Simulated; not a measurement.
# Angle-resolved view of bilayer SiS2, part 2 of 3

Wanted: the bands by layer, the work function or ionisation potential, and valence spectra of bilayer SiS2.

DFT, PBEsol, plane-wave PAW, default files, scalar-relativistic.

So far: The starting structure; The crystal that the slab is cut from; Relaxation.

### Step 3. Relaxation (continued)

Relaxation path:

| step | energy less that of the first step (eV) | largest force component (eV/Å) | pressure (GPa) | volume (Å³) |
| --- | --- | --- | --- | --- |
| 1 | 0.0000 | 0.2012 | -0.34 | 1133.07 |
| 2 | -0.2566 | 0.1847 | -0.14 | 1080.23 |
| 3 | -0.2839 | 0.1479 | 0.07 | 1070.74 |
| 4 | -0.3372 | 0.0532 | 0.00 | 1067.19 |
| 5 | -0.3426 | 0.0332 | 0.01 | 1062.56 |
| 6 | -0.3475 | 0.0209 | 0.01 | 1056.08 |
| 7 | -0.3494 | 0.0191 | 0.00 | 1050.57 |
| 8 | -0.3500 | 0.0241 | -0.01 | 1048.07 |
| 9* | -0.3481 | 0.0241 | -0.01 | 1048.07 |

Relaxation steps marked * repeat the geometry before them on a plane-wave basis chosen anew for their cell, so energy and pressure can jump there.

Forces are held to the 4 operations that the run works with; a distortion that breaks them can't arise in this run.

| cell as run | before | after | change |
| --- | --- | --- | --- |
| a (Å) | 7.947 | 7.473 | -6.0 % |
| b (Å) | 5.880 | 5.783 | -1.6 % |

The atoms that moved most (Å, along periodic axes as changes of fractional coordinates times the final cell, across vacuum about the mean position):

| atom | dx | dy | dz | length |
| --- | --- | --- | --- | --- |
| S11 | 0.117 | -0.133 | -0.255 | 0.310 |
| S12 | -0.117 | -0.133 | -0.255 | 0.310 |
| S14 | -0.117 | 0.133 | 0.255 | 0.310 |
| S13 | 0.117 | 0.133 | 0.255 | 0.310 |
| S4 | 0.096 | -0.105 | -0.220 | 0.262 |
| S3 | -0.096 | -0.105 | -0.220 | 0.262 |
| S21 | -0.096 | 0.105 | 0.220 | 0.262 |
| S22 | 0.096 | 0.105 | 0.220 | 0.262 |

This step gave:

```
free energy                                                         : -19150.4693 eV
Fermi energy                                                        : 0.1728 eV
pressure                                                            : -0.01316 GPa
gap on the k-mesh                                                   : 2.979 eV
ionisation potential, upper face                                    : 6.438 eV
upper vacuum level less the lowest empty level (Kohn–Sham affinity) : 3.458 eV
ionisation potential, lower face                                    : 6.438 eV
```

The relaxation ends with a largest force component of 0.024 eV/Å.

### Step 4. Bands by layer

The main run: bands along the zone's path, each state's share in the top and middle regions, the DOS and the planar potential.

input.yaml

```yaml
crystal:
  lattice:
    - [7.4728620158, 0.0, 0.0]
    - [0.0, 5.7834332714, 0.0]
    - [0.0, 0.0, 24.2503098854]
  atoms:
    - { symbol: S, position: [0.3682983321, 0.3916719159, 0.6857754391] }
    - { symbol: S, position: [0.1317016679, 0.8916719159, 0.6857754391] }
    - { symbol: S, position: [0.8839085818, 0.4060148832, 0.6762990961] }
    - { symbol: S, position: [0.6160914182, 0.9060148832, 0.6762990961] }
    - { symbol: Si, position: [0.1353281214, 0.5505558436, 0.6522150349] }
    - { symbol: Si, position: [0.3646718786, 0.0505558436, 0.6522150349] }
    - { symbol: Si, position: [0.6356076573, 0.8677958522, 0.5888846814] }
    - { symbol: Si, position: [0.8643923427, 0.3677958522, 0.5888846814] }
    - { symbol: S, position: [0.3842710446, 0.0123780523, 0.5647046865] }
    - { symbol: S, position: [0.1157289554, 0.5123780523, 0.5647046865] }
    - { symbol: S, position: [0.8692454294, 0.025860371, 0.5557185696] }
    - { symbol: S, position: [0.6307545706, 0.525860371, 0.5557185696] }
    - { symbol: S, position: [0.3692454294, 0.6770427235, 0.4442814304] }
    - { symbol: S, position: [0.1307545706, 0.1770427235, 0.4442814304] }
    - { symbol: S, position: [0.8842710446, 0.6905250422, 0.4352953135] }
    - { symbol: S, position: [0.6157289554, 0.1905250422, 0.4352953135] }
    - { symbol: Si, position: [0.1356076573, 0.8351072423, 0.4111153186] }
    - { symbol: Si, position: [0.3643923427, 0.3351072423, 0.4111153186] }
    - { symbol: Si, position: [0.6353281214, 0.1523472509, 0.3477849651] }
    - { symbol: Si, position: [0.8646718786, 0.6523472509, 0.3477849651] }
    - { symbol: S, position: [0.3839085818, 0.2968882113, 0.3237009039] }
    - { symbol: S, position: [0.1160914182, 0.7968882113, 0.3237009039] }
    - { symbol: S, position: [0.8682983321, 0.3112311786, 0.3142245609] }
    - { symbol: S, position: [0.6317016679, 0.8112311786, 0.3142245609] }
kpoints:
  mp_grid: { grid: [4, 6, 1] }
scf:
  occupations: { method: fermi_dirac, width: 0.02 }
  n_extra_bands: 28
hamiltonian:
  xc: pbesol
  pseudopotentials: { kind: paw }
output:
  forces: true
  write_potential: true
  volumetric_format: []
  dos:
    projected:
      site_lists:
        layer_1: [2, 3, 0, 1]
        layer_2: [4, 5]
        layer_3: [6, 7]
        other_layers: [8, 9, 10, 11, 12, 13, 14, 15, 16, 17, 18, 19, 20, 21, 22, 23]
    de: 0.05
    e_range: [-30, 12]
    method: { smearing: { sigma: 0.12, scheme: gaussian } }
  eigenstates:
    kpoints:
      - [0.5, 0.0, 0.0]
      - [0.4375, 0.0, 0.0]
      - [0.375, 0.0, 0.0]
      - [0.3125, 0.0, 0.0]
      - [0.25, 0.0, 0.0]
      - [0.1875, 0.0, 0.0]
      # [... 28 more points ...]
      - [0.5, 0.1, 0.0]
      - [0.5, 0.05, 0.0]
    e_range: [-8.0, 6.0]
    unfold:
      supercell_matrix: [[1, 0, 0], [0, 1, 0], [0, 0, 1]]
      layers:
        axis: 3
        edges: [0.149278, 0.423204, 0.423304, 0.576693, 0.576793, 0.85072]
```

Run with:

```
> dft run input.yaml --threads 8 --pin off --max-ram 20480MiB --backend cpu --events-out ev --progress --plain --runs-dir out
```

Numbers of over 12 decimals in the logs are rounded to 6 here.

The log of the run:

```text
[...]
Crystal: 24 atoms, lattice volume = 1048.069 Å³
Basis set: ecut = 420 eV, 20535 PW (Γ), exchange–correlation on 100×80×360 points (8 copies of the dense FFT grid, shifted against one another)
Bands: 92, of which v1, the nominal top of the filled ones, is band 64 counted from 1 (63 counted from 0)
Symmetry: 4 space group operations
[...]
k-points: 12 of 24
[...]
SCF iter   1: F=—  HF=-19145.951302 eV  |F-HF|=—  |Δ(HF+E_count)|=         —  Δρ=2.88e-3  dr2=1.35e-1  ethr=1.77e-3  ⟨swp⟩=8.0  Hψ=5972  notcnv=0  defer=65
[...]
SCF iter   7: F=-19145.921203 eV  HF=-19145.921203 eV  |F-HF|=4.17e-8  |Δ(HF+E_count)|=   3.04e-6  Δρ=2.59e-6  dr2=9.17e-8  ethr=7.81e-11  ⟨swp⟩=21.3  Hψ=11716  notcnv=0
SCF 1 converged in 7 iterations: F = -19145.921203 eV  dr2 = 9.17e-8
[...]
NSCF: frozen V_eff on 36 k-points
SCF converged after 7 iterations
Free energy (F): -19145.921203 eV
[...]
Internal energy: -19145.921203 eV  (E = F + TS)
E sigma→0 (E₀):  -19145.921203 eV
Fermi energy:    0.193084 eV
[...]
--- Forces (eV/Å), atoms counted from 1 ---
  atom   1  S     -0.02213697     0.01147755     0.05111173
  atom   2  S      0.02213697     0.01147755     0.05111173
  atom   3  S     -0.00456584    -0.00854403     0.03969589
  atom   4  S      0.00456584    -0.00854403     0.03969589
  atom   5  Si     0.01909545    -0.00950642     0.03598544
  atom   6  Si    -0.01909545    -0.00950642     0.03598544
  atom   7  Si     0.00339958     0.00521672     0.03292411
  atom   8  Si    -0.00339958     0.00521672     0.03292411
  atom   9  S     -0.00011890     0.01255814     0.03744662
  atom  10  S      0.00011890     0.01255814     0.03744662
  atom  11  S     -0.02753331    -0.01028124     0.03673807
  atom  12  S      0.02753331    -0.01028124     0.03673807
  atom  13  S     -0.02753331     0.01028124    -0.03673807
  atom  14  S      0.02753331     0.01028124    -0.03673807
  atom  15  S     -0.00011890    -0.01255814    -0.03744662
  atom  16  S      0.00011890    -0.01255814    -0.03744662
  atom  17  Si     0.00339958    -0.00521672    -0.03292411
  atom  18  Si    -0.00339958    -0.00521672    -0.03292411
  atom  19  Si     0.01909545     0.00950642    -0.03598544
  atom  20  Si    -0.01909545     0.00950642    -0.03598544
  atom  21  S     -0.00456584     0.00854403    -0.03969589
  atom  22  S      0.00456584     0.00854403    -0.03969589
  atom  23  S     -0.02213697    -0.01147755    -0.05111173
  atom  24  S      0.02213697    -0.01147755    -0.05111173
  max |Σ_I F_I| component: 6.25e-17 eV/Å
--- Band table (eV; the first three rows and the last of 12) ---
  k-point 0: bands = [... 60 lower, -1.5479, -1.5028, -1.3792, -1.3666, 1.6409, 2.1074, 2.2338, 2.2679, ... 24 higher]
  k-point 1: bands = [... 60 lower, -1.6258, -1.5852, -1.5744, -1.4987, 1.7638, 2.0650, 2.2277, 2.3746, ... 24 higher]
  k-point 2: bands = [... 60 lower, -1.6661, -1.6249, -1.5396, -1.4966, 1.8565, 1.9872, 2.0704, 2.0787, ... 24 higher]
  k-point 11: bands = [... 60 lower, -1.3586, -1.3586, -1.3501, -1.3501, 2.4047, 2.4047, 2.6663, 2.6663, ... 24 higher]
```

It took 34 s on 8 threads of AMD EPYC 7B13 (Zen 3), shared host; peak memory 5.2 GiB; 4.4 min of CPU time.

This step gave:

```yaml
free_energy: -19145.9212 eV
fermi_energy: 0.1931 eV
gap_on_the_k_mesh: 2.931 eV
zero_of_energy: valence-band maximum
share_of_occupied_states_in_no_projected_shell: 0.0159 of the occupied states in the window
ionisation_potential_upper_face: 6.390 eV
ionisation_potential_lower_face: 6.390 eV
```

A(k,E), total over k along the path and E. Zero: valence-band maximum.

Ten even steps from '0' (0.2 eV⁻¹) to '9' (14.0 eV⁻¹), each cell a mean:
```
6677887777666776655566677777765555556
8765555555555555566665544444444566778
5555555444555555554455555433555544455
3344554444444433333332235899766665433
2211123333333455443445553111112222222
0000001111110001223321000000000000000
0000000000000000000000000000000000000
0000000000000000000000000000000000000
0000000000000000000000000000000000000
0000000000000000000000000000000000000
1111223333221112233333334444444432111
8888888888999999888887766555555567888
5555665555555554433334456666665555555
8877654444455556655555443333445567888
5555667777776666677777777778888776555
2233444444445555555556666665544332222
5543211111122334444444321111123455655
5555555444455443344445567888877655555
2234456777654444433333333333333332222
4443322111222222122111111222222333444
3333333222211110000000011111223333333
0000011122223333344443333322211000000
```
Columns: k along the path (Å⁻¹) from 0 to 1.93; rows upwards: E (eV) from -6.22 to 5.83.

A(k,E), top over k along the path and E. Zero: valence-band maximum.

Values in eV⁻¹, 12 rows by 16 columns, each cell a mean:
```
3.57 3.57 3.42 3.24 3.28 3.27 3.19 3.15 3.16 3.07 3.21 3.32 3.07 2.67 3.05 3.50
2.57 2.72 2.67 2.64 2.66 2.55 2.38 2.32 2.30 2.42 2.54 3.03 2.85 2.92 2.85 2.60
0.89 0.99 1.31 1.43 1.47 1.74 2.05 1.99 1.95 1.95 1.67 1.11 1.33 1.31 0.98 0.86
0.09 0.11 0.14 0.19 0.17 0.15 0.16 0.23 0.24 0.16 0.11 0.10 0.10 0.10 0.09 0.09
0.09 0.09 0.10 0.10 0.10 0.10 0.10 0.11 0.11 0.10 0.10 0.10 0.10 0.10 0.09 0.09
0.38 0.51 0.82 1.03 0.82 0.54 0.59 0.86 0.97 1.05 1.13 1.17 1.18 1.10 0.72 0.40
3.52 3.47 3.38 3.29 3.51 3.77 3.41 2.98 2.87 2.82 2.84 2.82 2.72 2.73 3.14 3.48
3.35 3.24 2.92 2.65 2.60 2.55 2.86 2.96 2.90 2.70 2.46 2.36 2.84 3.31 3.39 3.37
1.66 1.71 1.85 2.02 2.08 2.35 2.62 2.70 2.68 2.62 2.57 2.62 2.21 1.83 1.72 1.67
2.62 2.46 2.26 2.11 2.24 2.19 2.02 2.18 2.30 2.51 2.64 2.68 2.66 2.60 2.57 2.62
1.89 1.87 1.86 1.95 1.79 1.62 1.50 1.32 1.28 1.31 1.35 1.35 1.37 1.48 1.69 1.88
0.87 1.02 1.17 1.22 1.24 1.30 1.21 1.15 1.17 1.19 1.20 1.21 1.21 1.18 1.04 0.88
```
Columns: k along the path (Å⁻¹) from 0 to 1.93; rows upwards: E (eV) from -6.22 to 5.83.

A(k,E), middle over k along the path and E. Zero: valence-band maximum.

Ten even steps from '0' (0.07 eV⁻¹) to '9' (4.81 eV⁻¹), each cell a mean:
```
4455555555555555444445555665544344444
6554443444444444445554433333333445566
4454444434444445544444444322444444444
2234444444444333223222234788655554322
1111112222223344433344543111111111111
0000000111100001122211000000000000000
0000000000000000000000000000000000000
0000000000000000000000000000000000000
0000000000000000000000000000000000000
0000000000000000000000000000000000000
1111122333221112233333334444444432111
8888888888999999888887766555555567888
4555555444455554433334456666655544444
8877654444455555555555443333344567788
5555667777766655677766667777787776555
2223344444445555555555666665544322222
5543211111122233444444321111112345555
5555544433444333334444456666666544455
2233456666544444432223333333322222222
4433221111122221111111111112222233344
3333332222111110000000011111223333333
0000111112223333344444333332211000000
```
Columns: k along the path (Å⁻¹) from 0 to 1.93; rows upwards: E (eV) from -6.22 to 5.83.

Peaks of A(k,E) at the labelled points: for each region the eleven nearest the zero at most, each over 6 % of that point's highest, and the highest may be left out; weight and spread sum the levels within three half widths or 0.3 eV, so near peaks share levels. Peaks of the spectral function, the first 40 of 132 rows:

| point | weight on | E (eV) | A (1/eV) | weight near the peak | rms spread of levels (eV) |
| --- | --- | --- | --- | --- | --- |
| X | total | -3.9 | 9.378 | 4 | 0.086 |
| X | total | -3.5 | 13.54 | 4 | 0.026 |
| X | total | -3.16 | 9.009 | 4 | 0.114 |
| X | total | -2.94 | 8.412 | 4 | 0.114 |
| X | total | -2.2 | 8.466 | 2 | 0 |
| X | total | -1.82 | 19.17 | 8 | 0.071 |
| X | total | -1.46 | 9.55 | 6 | 0.131 |
| X | total | -0.68 | 17.88 | 10 | 0.154 |
| X | total | -0.4 | 12.45 | 8 | 0.152 |
| X | total | 3.52 | 7.02 | 2 | 0 |
| X | total | 4 | 7.881 | 2 | 0 |
| X | top | -3.9 | 3.207 | 1.366 | 0.086 |
| X | top | -3.5 | 4.661 | 1.381 | 0.026 |
| X | top | -3.16 | 3.019 | 1.379 | 0.114 |
| X | top | -2.94 | 2.981 | 1.379 | 0.114 |
| X | top | -2.2 | 2.79 | 0.655 | 0 |
| X | top | -1.82 | 6.386 | 2.673 | 0.072 |
| X | top | -1.46 | 2.997 | 1.925 | 0.128 |
| X | top | -0.68 | 5.921 | 3.31 | 0.151 |
| X | top | -0.38 | 3.853 | 2.02 | 0.141 |
| X | top | 3.52 | 2.467 | 0.702 | 0 |
| X | top | 4 | 2.84 | 0.723 | 0 |
| X | middle | -3.9 | 2.959 | 1.265 | 0.086 |
| X | middle | -3.5 | 4.214 | 1.236 | 0.025 |
| X | middle | -3.16 | 2.965 | 1.241 | 0.114 |
| X | middle | -2.94 | 2.446 | 1.241 | 0.114 |
| X | middle | -2.2 | 2.882 | 0.688 | 0 |
| X | middle | -1.82 | 6.386 | 2.649 | 0.07 |
| X | middle | -1.46 | 3.551 | 2.146 | 0.135 |
| X | middle | -0.7 | 6.039 | 3.373 | 0.155 |
| X | middle | -0.42 | 4.771 | 2.782 | 0.149 |
| X | middle | 3.52 | 2.083 | 0.596 | 0 |
| X | middle | 4 | 2.195 | 0.554 | 0 |
| Γ | total | -3.9 | 6.549 | 4 | 0.189 |
| Γ | total | -3.72 | 9.04 | 4 | 0.114 |
| Γ | total | -2.54 | 11.86 | 6 | 0.111 |
| Γ | total | -2.34 | 12.21 | 9 | 0.182 |
| Γ | total | -2.12 | 13.1 | 7 | 0.145 |
| Γ | total | -1.62 | 9.08 | 3 | 0.074 |
| Γ | total | -0.98 | 11.16 | 4 | 0.063 |

The DOS has structure finer than the step of the table below, so its rows give means over 1 eV, whole bins alone (the curve runs from -16.3 to 5.91 eV). Peaks (eV: height): total -12.0: 32.7, -2.0: 24.4, -0.4: 25.9, 5.7: 22.2; S 3p -3.9: 11.4, -3.5: 11.9, -2.0: 20.6, -0.4: 24.4; S 3s -13.9: 5.73, -12.0: 24.1, -5.8: 3.76; Si 3p -12.0: 7.81, -4.7: 5.45, 5.2: 7.71, 5.7: 8.49; Si 3s -13.9: 3.36, -7.3: 2.66, -6.9: 3.51, 4.2: 4.60.

The DOS by E, zero at the valence-band maximum; means over each step; values in states/eV/cell:

| E (eV) | total | S 3p | S 3s | Si 3p | Si 3s |
| --- | --- | --- | --- | --- | --- |
| -15 | 0.116 | 0.00651 | 0.0628 | 0.00262 | 0.0429 |
| -14 | 7.50 | 0.580 | 3.93 | 0.582 | 2.36 |
| -13 | 5.71 | 0.267 | 3.48 | 1.04 | 0.889 |
| -12 | 18.3 | 0.268 | 13.6 | 4.11 | 0.219 |
| -11 | 0.423 | 0.00534 | 0.337 | 0.0772 | 3.9e-4 |
| -10 | 0 | 0 | 0 | 0 | 0 |
| -9 | 0 | 0 | 0 | 0 | 0 |
| -8 | 1.67 | 0.737 | 0.0728 | 0.0736 | 0.768 |
| -7 | 5.87 | 2.59 | 0.738 | 0.353 | 2.12 |
| -6 | 7.00 | 3.29 | 1.78 | 0.494 | 1.34 |
| -5 | 7.21 | 4.07 | 0.860 | 1.89 | 0.270 |
| -4 | 14.0 | 8.66 | 0.781 | 4.12 | 0.209 |
| -3 | 11.5 | 8.16 | 0.606 | 2.36 | 0.139 |
| -2 | 19.7 | 16.5 | 0.852 | 1.85 | 0.102 |
| -1 | 17.1 | 15.7 | 0.329 | 0.557 | 0.0754 |
| 0 | 12.0 | 11.3 | 0.0855 | 0.215 | 0.0381 |
| 1 | 0 | 0 | 0 | 0 | 0 |
| 2 | 0 | 0 | 0 | 0 | 0 |
| 3 | 4.00 | 1.08 | 0.267 | 1.41 | 0.630 |
| 4 | 15.0 | 5.12 | 0.719 | 3.44 | 3.34 |
| 5 | 16.3 | 4.54 | 0.941 | 5.87 | 1.27 |

This run's widths, added to any smearing of the DOS itself: Gaussian 0.45 eV, Lorentzian 0.2 eV plus 0.05 an eV of depth. Intensity against binding energy, zero at the valence-band maximum; values in % of the maximum within 13 eV:

| binding energy (eV) | 21.2 eV | 40.8 eV | 400 eV | 1486.7 eV | 5950 eV |
| --- | --- | --- | --- | --- | --- |
| -1.0 | 3.22 | 3.69 | 3.51 | 2.10 | 0.919 |
| -0.5 | 8.87 | 9.38 | 9.15 | 5.14 | 1.92 |
| 0.0 | 55.8 | 55.8 | 55.6 | 29.9 | 9.70 |
| 0.5 | 99.9 | 99.8 | 99.8 | 54.2 | 17.9 |
| 1.0 | 77.6 | 81.4 | 79.1 | 43.6 | 15.6 |
| 1.5 | 72.1 | 79.5 | 75.9 | 43.4 | 17.2 |
| 2.0 | 83.3 | 96.8 | 90.2 | 52.5 | 22.0 |
| 2.5 | 62.0 | 77.2 | 70.0 | 42.0 | 18.8 |
| 3.0 | 42.1 | 56.9 | 49.7 | 30.3 | 14.3 |
| 3.5 | 45.5 | 65.4 | 54.6 | 32.6 | 14.8 |
| 4.0 | 44.6 | 68.3 | 56.0 | 34.8 | 17.2 |
| 4.5 | 37.8 | 60.5 | 49.8 | 32.5 | 17.5 |
| 5.0 | 21.5 | 38.2 | 31.7 | 23.7 | 15.3 |
| 5.5 | 19.0 | 42.7 | 35.7 | 33.0 | 25.8 |
| 6.0 | 17.3 | 40.9 | 34.1 | 32.4 | 25.7 |
| 6.5 | 12.8 | 31.0 | 25.1 | 23.8 | 18.7 |
| 7.0 | 13.4 | 33.1 | 26.2 | 24.9 | 19.4 |
| 7.5 | 9.72 | 24.5 | 19.1 | 18.2 | 14.1 |
| 8.0 | 5.37 | 14.1 | 11.0 | 10.6 | 8.33 |
| 8.5 | 2.22 | 7.02 | 5.54 | 5.68 | 4.75 |
| 9.0 | 1.21 | 5.37 | 4.28 | 4.75 | 4.26 |
| 9.5 | 0.832 | 5.71 | 4.55 | 5.40 | 5.06 |
| 10.0 | 0.630 | 7.46 | 5.93 | 7.41 | 7.15 |
| 10.5 | 0.503 | 12.0 | 9.52 | 12.3 | 12.1 |
| 11.0 | - | 25.7 | 20.4 | 26.9 | 26.8 |
| 11.5 | - | 65.3 | 51.8 | 69.0 | 69.0 |
| 12.0 | - | 94.4 | 74.7 | 99.5 | 99.4 |
| 12.5 | - | 69.5 | 54.8 | 72.5 | 72.1 |
| 13.0 | - | 48.4 | 37.9 | 49.8 | 49.1 |
| 13.5 | - | 41.1 | 31.9 | 41.7 | 40.8 |
| 14.0 | - | 40.3 | 31.3 | 40.9 | 39.8 |
| 14.5 | - | 25.2 | 19.6 | 25.7 | 25.0 |
| 15.0 | - | 11.7 | 9.09 | 11.9 | 11.6 |
| 15.5 | - | 6.22 | 4.86 | 6.31 | 6.14 |
| 16.0 | - | 3.98 | 3.12 | 4.02 | 3.90 |

Maxima picked by a test of local sharpness, so broad peaks and shoulders can be missing; peaks within 0.45 eV of a curve's cut are left out. Valence peaks, by row:

| photon energy (eV) | binding energy (eV) | height (% of the maximum within 13 eV) | main shell | its share (%) |
| --- | --- | --- | --- | --- |
| 21.2 | 6.817 | 13.75 | S 3p | 89.84 |
| 21.2 | 5.717 | 20.16 | S 3p | 93.12 |
| 21.2 | 3.717 | 46.49 | S 3p | 94.07 |
| 21.2 | 1.917 | 83.99 | S 3p | 98.42 |
| 21.2 | 0.5165 | 100 | S 3p | 99.53 |
| 40.8 | 13.77 | 42.07 | S 3s | 61.83 |
| 40.8 | 11.97 | 94.84 | S 3s | 80.5 |
| 40.8 | 6.867 | 33.89 | Si 3s | 38.67 |
| 40.8 | 5.717 | 46.93 | S 3p | 37.42 |
| 40.8 | 3.817 | 69.32 | S 3p | 59.75 |
| 40.8 | 1.967 | 97.05 | S 3p | 81.77 |
| 40.8 | 0.5165 | 100 | S 3p | 94.09 |
| 400 | 13.77 | 32.61 | S 3s | 69.36 |
| 400 | 11.97 | 75.08 | S 3s | 87.72 |
| 400 | 6.867 | 26.93 | S 3p | 44.38 |
| 400 | 5.717 | 39.24 | S 3p | 46.34 |
| 400 | 3.817 | 57.07 | S 3p | 73.5 |
| 400 | 1.967 | 90.61 | S 3p | 87.98 |
| 400 | 0.5165 | 100 | S 3p | 96.29 |
| 1487 | 13.77 | 42.6 | S 3s | 76.52 |
| 1487 | 11.97 | 100 | S 3s | 94.59 |
| 1487 | 6.867 | 25.55 | Si 3s | 40.09 |
| 1487 | 5.717 | 37.05 | S 3s | 51.3 |
| 1487 | 3.917 | 34.96 | S 3p | 61.32 |
| 1487 | 1.967 | 52.64 | S 3p | 78.42 |
| 1487 | 0.5165 | 54.28 | S 3p | 92.61 |
| 5950 | 13.77 | 41.49 | S 3s | 80.96 |
| 5950 | 11.97 | 100 | S 3s | 97.29 |
| 5950 | 6.817 | 19.95 | S 3s | 45.51 |
| 5950 | 5.767 | 29.42 | S 3s | 66.19 |
| 5950 | 2.017 | 21.99 | S 3p | 52.94 |
| 5950 | 0.5665 | 18.1 | S 3p | 78.84 |

The planar mean, electrostatic potential oscillates, so the rows of the table below give means over windows of 1 Å about each position, cut where the curve ends. Its maxima inside the range that stand out by 2 % of the span (Å: eV): 9.2: 0.648, 12.1: 5.52, 15.1: 0.648. Its minima: 8.1: -7.62, 10.4: -7.71, 13.9: -7.71, 16.2: -7.62.

From the valence-band maximum. Planar mean, electrostatic potential against z; means over each step:

| z (Å) | planar mean, electrostatic potential (eV) |
| --- | --- |
| 0 | 6.39 |
| 1 | 6.39 |
| 2 | 6.39 |
| 3 | 6.39 |
| 4 | 6.39 |
| 5 | 6.38 |
| 6 | 6.10 |
| 7 | 1.22 |
| 8 | -6.38 |
| 9 | -0.907 |
| 10 | -4.99 |
| 11 | -2.97 |
| 12 | 4.91 |
| 13 | -0.356 |
| 14 | -6.20 |
| 15 | -0.555 |
| 16 | -5.79 |
| 17 | -1.38 |
| 18 | 5.75 |
| 19 | 6.36 |
| 20 | 6.39 |
| 21 | 6.39 |
| 22 | 6.39 |
| 23 | 6.39 |
| 24 | 6.39 |

Shapes are the site's partial DOS without matrix elements, which overweights lines from ligand s bands. Intensity against emission energy less the core level's binding energy, zero at the valence-band maximum; read off at these points; 7 of 10 lines; values in % of the unpolarised maximum:

| emission energy less the core level's binding energy (eV) | S K-beta | S K-beta, E along x | S K-beta, E along y | S K-beta, E along z | S L2,3 | Si K-beta | Si K-beta, E along x |
| --- | --- | --- | --- | --- | --- | --- | --- |
| -16.0 | 0.589 | 0.592 | 0.500 | 0.674 | 3.01 | 3.03 | 3.55 |
| -15.0 | 1.17 | 1.16 | 0.871 | 1.48 | 9.95 | 6.75 | 8.29 |
| -14.0 | 2.36 | 2.38 | 1.70 | 3.01 | 32.7 | 17.7 | 22.3 |
| -13.0 | 2.32 | 2.46 | 1.92 | 2.58 | 48.4 | 37.5 | 43.2 |
| -12.0 | 2.08 | 2.15 | 1.82 | 2.26 | 99.7 | 65.4 | 69.1 |
| -11.0 | 1.54 | 1.59 | 1.49 | 1.56 | 30.1 | 27.0 | 26.2 |
| -10.0 | 1.70 | 1.75 | 1.84 | 1.50 | 6.11 | 8.38 | 8.44 |
| -9.0 | 2.86 | 2.93 | 3.49 | 2.15 | 2.92 | 5.28 | 5.48 |
| -8.0 | 7.61 | 7.80 | 10.6 | 4.42 | 3.23 | 7.05 | 7.72 |
| -7.0 | 15.0 | 16.2 | 19.4 | 9.53 | 8.40 | 12.7 | 14.9 |
| -6.0 | 21.3 | 22.6 | 19.5 | 21.6 | 17.3 | 21.1 | 23.7 |
| -5.0 | 31.5 | 31.8 | 28.6 | 34.2 | 11.5 | 56.4 | 58.2 |
| -4.0 | 50.7 | 57.3 | 49.2 | 45.6 | 9.34 | 99.9 | 93.6 |
| -3.0 | 59.9 | 68.1 | 52.9 | 58.6 | 7.56 | 72.5 | 58.5 |
| -2.0 | 89.3 | 87.9 | 75.0 | 105 | 9.54 | 51.9 | 45.1 |
| -1.0 | 95.9 | 78.6 | 99.6 | 109 | 4.38 | 23.7 | 23.2 |
| -0.7 | 99.9 | 79.9 | 112 | 107 | 3.59 | 19.6 | 20.1 |
| -0.6 | 99.5 | 80.0 | 114 | 105 | 3.32 | 18.3 | 19.2 |
| 0.0 | 66.6 | 57.6 | 80.6 | 61.5 | 1.43 | 10.3 | 11.4 |
| 1.0 | 11.7 | 10.5 | 13.5 | 11.2 | 0.281 | 2.94 | 2.93 |

[end of part 2 of 3]

[Logs are printed without paths, hosts, clocks, repeated set-up lines and the standing remarks that a program may print on its own settings, such as how far it seeks lower states.]

[Hosts, paths, dates, database ids (printed as entryN), source tags and the programs' standing remarks are cut or masked in the printed files.]

[Maps of the electrostatic potential energy from the program leave out the sawtooth potential of an applied field or a dipole correction, so their vacuum need not be flat; work functions include it.]
